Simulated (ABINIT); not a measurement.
**CsH (Pm-3m): G0W0 in ABINIT against the bands in the screening**

How does the gap of CsH (Pm-3m) converge in the bands in the screening?

Main program and level: ABINIT 10.8.3; LDA and many-body steps on it, plane waves.

## Step 1: The starting structure

Symmetry: Pm-3m, No. 221, cubic system. The conventional cell has a = 3.818 Å, b = 3.818 Å, c = 3.818 Å, α = 90.00°, β = 90.00°, γ = 90.00°. Nearest to Cs lie 8 H at 3.31 Å. H has 8 Cs at 3.31 Å nearest. Farther neighbours are not listed.

The cell and positions are those that the Materials Project relaxed with its own functionals (PBE, PBE+U or r2SCAN), kept fixed. Spin-orbit coupling is left out unless a step names it.

## Step 2: Screening, 4×4×4 mesh, 13 bands, screening to 106.1 eV

This step: ABINIT 10.8.3; RPA screening on LDA, plane waves, norm-conserving pseudopotentials.

The RPA dielectric matrix is built and inverted for each q.

Input file run.abi:

```
acell 3*1.0 Angstrom
rprim 
  3.818408540000 0.000000000000 0.000000000000
  0.000000000000 3.818408540000 0.000000000000
  0.000000000000 0.000000000000 3.818408540000
ntypat 2
znucl 55 1
natom 2
typat 1 2
xred 
  0.000000000000 0.000000000000 0.000000000000
  0.500000000000 0.500000000000 0.500000000000
pp_dirpath "pseudos"
pseudos "Cs.upf, H.upf"
ecut 31
ngkpt 4 4 4
nshiftk 1
shiftk 0 0 0
kptopt 1
chksymbreak 0
istwfk *1
occopt 1
irdwfk 1
optdriver 3
nband 13
ecuteps 3.9
inclvkb 2
awtr 1
symchi 1
indata_prefix "in"
outdata_prefix "out"
tmpdata_prefix "tmp"
```

Started as:

```console
> OMP_NUM_THREADS=1 mpirun -n 4 abinit run.abi > log
```

The program printed:

```text
.Version 10.8.3 of ABINIT. v10.8.2 released Aug 2026.

 Symmetries : space group Pm -3 m (#221); Bravais cP (primitive cubic)
[... echo of the input left out ...]
== DATASET  1 ==================================================================
-   mpi_nproc: 4, omp_nthreads: 1 (-1 if OMP is not activated)

--- !DatasetInfo
iteration_state: {dtset: 1, }
dimensions: {natom: 2, nkpt: 10, mband: 13, nsppol: 1, nspinor: 1, nspden: 1, mpw: 3136, }
cutoff_energies: {ecut:  31.0, pawecutdg:  -1.0, }
electrons: {nelect:   1.00000000E+01, charge:   0.00000000E+00, occopt:   1.00000000E+00, tsmear:   1.00000000E-02, }

 SCREENING: Calculation of the susceptibility and dielectric matrices

 Based on a program developped by R.W. Godby, V. Olevano, G. Onida, and L. Reining.
 Incorporated in ABINIT by V. Olevano, G.-M. Rignanese, and M. Torrent.
.Using double precision arithmetic ; gwpc =  8

[... cell and pseudopotentials left out ...]
--------------------------------------------------------------------------------

 ==== K-mesh for the wavefunctions ====
 Number of points in the irreducible wedge :    10
[... list of points left out ...]
 Together with 48 symmetry operations and time-reversal symmetry
 yields    64 points in the full Brillouin Zone.

 ==== Q-mesh for the screening function ====
 Number of points in the irreducible wedge :    10
[... list of points left out ...]
 Together with 48 symmetry operations and time-reversal symmetry
 yields    64 points in the full Brillouin Zone.

 setmesh: FFT mesh size selected  =    25x   25x   25
          total number of points  =        15625

 vcoul_init : cutoff-mode = AUXILIARY_FUNCTION
 q-points for optical limit:   1
     1)      0.000010    0.000020    0.000030

- screening: taking advantage of time-reversal symmetry
- Maximum band index for partially occupied states nbvw = 5
- Remaining bands to be divided among processors   nbcw = 8
- Number of bands treated by each node ~2

 Number of electrons calculated from density =   10.0000; Expected =   10.0000
 average of density, n =  0.026617
 r_s =    2.0777
 omega_plasma =   15.7374 [eV]

 calculating chi0 at frequencies [eV] :
  1    0.000000E+00    0.000000E+00
  2    0.000000E+00    1.573743E+01

--------------------------------------------------------------------------------
  q-point number  1        q = ( 0.000000, 0.000000, 0.000000) [r.l.u.]
--------------------------------------------------------------------------------
[... chi0 elements left out ...]
 For q-point:  0.000010 0.000020 0.000030
  dielectric constant =   3.7966
  dielectric constant without local fields =   4.2818

  Average fulfillment of the sum rule on Im[epsilon] for q-point    1 :     26.89  [%]
[... wings left out ...]
  q-point number  2        q = ( 0.250000, 0.000000, 0.000000) [r.l.u.]
--------------------------------------------------------------------------------
[... chi0 elements left out ...]
  Average fulfillment of the sum rule on Im[epsilon] for q-point    2 :     72.19  [%]

 [... 8 further q-points ...]
```

It took 2.6 s on 4 MPI ranks of Arm Neoverse V2, shared host; peak memory 0.11 GiB; 10 s of CPU time.

This step gave:

- ε∞ with local fields, on this mesh, along the program's q direction: 3.797
- the same without local fields: 4.282
- plasma frequency: 15.74 eV
- plane waves in the screening matrix: 147

Local fields lower ε∞ by 11 %. On a Γ-centred mesh this coarse the value itself is usually too large, while a short band sum pulls it down.

## Step 3: 13 bands

The self-energy is evaluated for the states that the input lists, and the levels follow from it, in one-shot runs by the linearised quasiparticle equation.

This step: G0W0 on LDA, plane waves, norm-conserving pseudopotentials.

run.abi: that of step 2 with these lines changed.

```diff
@@ -23,8 +23,19 @@
 irdwfk 1
-optdriver 3
-nband 13
+optdriver 4
+nband 27
+gwcalctyp 0
+ecutsigx 31
+symsigma 1
+nkptgw 3
+kptgw 
+  0.5000000000 0.5000000000 0.5000000000
+  0.5000000000 0.0000000000 0.0000000000
+  0.0000000000 0.0000000000 0.0000000000
+bdgw 
+  2 8
+  3 7
+  2 7
 ecuteps 3.9
-inclvkb 2
-awtr 1
-symchi 1
+irdscr 1
+ppmodel 1
 indata_prefix "in"
```

The program printed:

```text
.Version 10.8.3 of ABINIT. v10.8.2 released Aug 2026.

 Symmetries : space group Pm -3 m (#221); Bravais cP (primitive cubic)
[... echo of the input left out ...]
== DATASET  1 ==================================================================
-   mpi_nproc: 4, omp_nthreads: 1 (-1 if OMP is not activated)

--- !DatasetInfo
iteration_state: {dtset: 1, }
dimensions: {natom: 2, nkpt: 10, mband: 27, nsppol: 1, nspinor: 1, nspden: 1, mpw: 3136, }
cutoff_energies: {ecut:  31.0, pawecutdg:  -1.0, }
electrons: {nelect:   1.00000000E+01, charge:   0.00000000E+00, occopt:   1.00000000E+00, tsmear:   1.00000000E-02, }

 SIGMA: Calculation of the GW corrections

 Based on a program developped by R.W. Godby, V. Olevano, G. Onida, and L. Reining.
 Incorporated in ABINIT by V. Olevano, G.-M. Rignanese, and M. Torrent.
.Using double precision arithmetic ; gwpc =  8

[... cell and pseudopotentials left out ...]
--------------------------------------------------------------------------------

 ==== K-mesh for the wavefunctions ====
 Number of points in the irreducible wedge :    10
[... list of points left out ...]
 Together with 48 symmetry operations and time-reversal symmetry
 yields    64 points in the full Brillouin Zone.

 ==== Q-mesh for screening function ====
 Number of points in the irreducible wedge :    10
[... list of points left out ...]
 Together with 48 symmetry operations and time-reversal symmetry
 yields    64 points in the full Brillouin Zone.

 vcoul_init : cutoff-mode = AUXILIARY_FUNCTION
 q-points for optical limit:   1
     1)      0.000010    0.000020    0.000030
 setmesh: FFT mesh size selected  =    40x   40x   40
          total number of points  =        64000

 Number of electrons calculated from density =   10.0000; Expected =   10.0000
 average of density, n =  0.026617
 r_s =    2.0777
 omega_plasma =   15.7374 [eV]

 === KS Band Gaps ===
  >>>> For spin  1
   Minimum direct gap =   2.4881 [eV], located at k-point      :   0.5000  0.5000  0.5000
   Fundamental gap    =   2.2974 [eV], Top of valence bands at :   0.5000  0.5000  0.5000
                                       Bottom of conduction at :   0.5000  0.0000  0.0000
 SIGMA fundamental parameters:
 PLASMON POLE MODEL  1
 number of plane-waves for SigmaX                 3071
 number of plane-waves for SigmaC and W            147
 number of plane-waves for wavefunctions          3071
 number of bands                                    27
 number of independent spin polarizations            1
 number of spinorial components                      1
 number of k-points in IBZ                          10
 number of q-points in IBZ                          10
 number of symmetry operations                      48
 number of k-points in BZ                           64
 number of q-points in BZ                           64
 number of frequencies for dSigma/dE                 9
 frequency step for dSigma/dE [eV]                0.25
 number of omega for Sigma on real axis              0
 max omega for Sigma on real axis  [eV]           0.00
 zcut for avoiding poles [eV]                     0.10

 EPSILON^-1 parameters (SCR file):
 dimension of the eps^-1 matrix on file            147
 dimension of the eps^-1 matrix used               147
 number of plane-waves for wavefunctions          3071
 number of bands                                    13
 number of q-points in IBZ                          10
 number of frequencies                               2
 number of real frequencies                          1
 number of imag frequencies                          1

 matrix elements of self-energy operator (all in [eV])

 Perturbative Calculation

--- !SelfEnergy_ee
iteration_state: {dtset: 1, }
kpoint     : [   0.500,    0.500,    0.500, ]
spin       : 1
KS_gap     :    2.488
QP_gap     :    4.393
Delta_QP_KS:    1.905
data: !SigmaeeData |
     Band     E0 <VxcDFT>   SigX SigC(E0)      Z dSigC/dE  Sig(E)    E-E0       E
        2  -6.265 -12.525 -17.202   2.991   0.779  -0.284 -13.838  -1.313  -7.578
        3  -6.265 -12.525 -17.202   2.991   0.779  -0.284 -13.838  -1.313  -7.578
        4  -6.265 -12.525 -17.202   2.991   0.779  -0.284 -13.838  -1.313  -7.578
        5   2.652  -9.762 -12.821   2.253   0.768  -0.302 -10.381  -0.619   2.034
        6   5.141  -7.818  -3.689  -2.581   0.831  -0.204  -6.532   1.286   6.426
        7   5.141  -7.818  -3.689  -2.581   0.831  -0.204  -6.532   1.286   6.426
[...]
--- !SelfEnergy_ee
iteration_state: {dtset: 1, }
kpoint     : [   0.500,    0.000,    0.000, ]
spin       : 1
KS_gap     :    2.559
QP_gap     :    4.563
Delta_QP_KS:    2.003
data: !SigmaeeData |
     Band     E0 <VxcDFT>   SigX SigC(E0)      Z dSigC/dE  Sig(E)    E-E0       E
[...]
--- !SelfEnergy_ee
iteration_state: {dtset: 1, }
kpoint     : [   0.000,    0.000,    0.000, ]
spin       : 1
KS_gap     :    5.220
QP_gap     :    7.484
Delta_QP_KS:    2.264
data: !SigmaeeData |
     Band     E0 <VxcDFT>   SigX SigC(E0)      Z dSigC/dE  Sig(E)    E-E0       E
[...]
5   0.539  -8.712 -12.293   2.617   0.759  -0.317  -9.444  -0.731  -0.193
        6   5.759  -8.498  -3.789  -2.854   0.826  -0.210  -6.966   1.532   7.291
        7   5.759  -8.498  -3.789  -2.854   0.826  -0.210  -6.966   1.532   7.291

== END DATASET(S) ==============================================================
================================================================================

 -outvars: echo values of variables after computation  --------
           etotal      0.0000000000E+00
            nband          27
             nkpt          10
          spgroup         221
 [... the other variables as echoed above ...]

 Calculation completed.
```

Elapsed: 3.7 s, on 4 MPI ranks; peak memory 0.58 GiB; 15 s of CPU time.

This step gave:

```
G0W0 gap on the points computed              : 4.249 eV
starting gap on the mesh                     : 2.297 eV
k of the valence top                         : 0.5, 0.5, 0.5
k of the conduction bottom                   : 0.5, 0, 0
Z at the valence top                         : 0.768
Z at the conduction bottom                   : 0.832
least direct G0W0 gap on the computed points : 4.392 eV
```

The gap on the mesh goes from 2.30 eV to 4.25 eV, a correction of +1.95 eV.

## Step 4: Screening, 4×4×4 mesh, 27 bands, screening to 106.1 eV

This step: RPA screening on LDA, plane waves, norm-conserving pseudopotentials.

run.abi: that of step 3 with these lines changed.

```diff
@@ -23,19 +23,8 @@
 irdwfk 1
-optdriver 4
+optdriver 3
 nband 27
-gwcalctyp 0
-ecutsigx 31
-symsigma 1
-nkptgw 3
-kptgw 
-  0.5000000000 0.5000000000 0.5000000000
-  0.5000000000 0.0000000000 0.0000000000
-  0.0000000000 0.0000000000 0.0000000000
-bdgw 
-  2 8
-  3 7
-  2 7
 ecuteps 3.9
-irdscr 1
-ppmodel 1
+inclvkb 2
+awtr 1
+symchi 1
 indata_prefix "in"
```

The program printed:

```text
.Version 10.8.3 of ABINIT. v10.8.2 released Aug 2026.

 Symmetries : space group Pm -3 m (#221); Bravais cP (primitive cubic)
[... echo of the input left out ...]
== DATASET  1 ==================================================================
-   mpi_nproc: 4, omp_nthreads: 1 (-1 if OMP is not activated)

--- !DatasetInfo
iteration_state: {dtset: 1, }
dimensions: {natom: 2, nkpt: 10, mband: 27, nsppol: 1, nspinor: 1, nspden: 1, mpw: 3136, }
cutoff_energies: {ecut:  31.0, pawecutdg:  -1.0, }
electrons: {nelect:   1.00000000E+01, charge:   0.00000000E+00, occopt:   1.00000000E+00, tsmear:   1.00000000E-02, }

 SCREENING: Calculation of the susceptibility and dielectric matrices

 Based on a program developped by R.W. Godby, V. Olevano, G. Onida, and L. Reining.
 Incorporated in ABINIT by V. Olevano, G.-M. Rignanese, and M. Torrent.
.Using double precision arithmetic ; gwpc =  8

[... cell and pseudopotentials left out ...]
--------------------------------------------------------------------------------

 ==== K-mesh for the wavefunctions ====
 Number of points in the irreducible wedge :    10
[... list of points left out ...]
 Together with 48 symmetry operations and time-reversal symmetry
 yields    64 points in the full Brillouin Zone.

 ==== Q-mesh for the screening function ====
 Number of points in the irreducible wedge :    10
[... list of points left out ...]
 Together with 48 symmetry operations and time-reversal symmetry
 yields    64 points in the full Brillouin Zone.

 setmesh: FFT mesh size selected  =    25x   25x   25
          total number of points  =        15625

 vcoul_init : cutoff-mode = AUXILIARY_FUNCTION
 q-points for optical limit:   1
     1)      0.000010    0.000020    0.000030

- screening: taking advantage of time-reversal symmetry
- Maximum band index for partially occupied states nbvw = 5
- Remaining bands to be divided among processors   nbcw = 22
- Number of bands treated by each node ~5

 Number of electrons calculated from density =   10.0000; Expected =   10.0000
 average of density, n =  0.026617
 r_s =    2.0777
 omega_plasma =   15.7374 [eV]

 calculating chi0 at frequencies [eV] :
  1    0.000000E+00    0.000000E+00
  2    0.000000E+00    1.573743E+01

--------------------------------------------------------------------------------
  q-point number  1        q = ( 0.000000, 0.000000, 0.000000) [r.l.u.]
--------------------------------------------------------------------------------
[... chi0 elements left out ...]
 For q-point:  0.000010 0.000020 0.000030
  dielectric constant =   3.8240
  dielectric constant without local fields =   4.3476

  Average fulfillment of the sum rule on Im[epsilon] for q-point    1 :     51.74  [%]
[... wings left out ...]
  q-point number  2        q = ( 0.250000, 0.000000, 0.000000) [r.l.u.]
--------------------------------------------------------------------------------
[... chi0 elements left out ...]
  Average fulfillment of the sum rule on Im[epsilon] for q-point    2 :     87.04  [%]

 [... 8 further q-points ...]
```

It took 3.6 s on 4 MPI ranks; peak memory 0.46 GiB; 14 s of CPU time.

Numbers from this step:

```
ε∞ with local fields, on this mesh, along the program's q direction : 3.824
the same without local fields                                       : 4.348
plasma frequency                                                    : 15.74 eV
plane waves in the screening matrix                                 : 147
```

(Part 1 of 2 ends here.)

[Paths, hosts, dates, memory and timing lines, banners, echoed tables and standing remarks are left out of the program output.]

[Logs are printed without paths, hosts, clocks, repeated set-up lines and the standing remarks that a program may print on its own settings, such as how far it seeks lower states.]

[Runs of the session that timed out or met a known fault of the program may be left out.]

[Hosts, paths, dates, database ids (printed as entryN), source tags and the programs' standing remarks are cut or masked in the printed files.]

[G0W0 gaps are taken among the corrected bands and points alone; a level outside them can change the order at an edge.]

[Where the unnamed code stands beside ABINIT at settings called matched, ABINIT's density can come from a denser mesh and the files from another edition; pairs whose starting gaps differed by over 0.03 eV were left out, so agreement reads better than it is.]
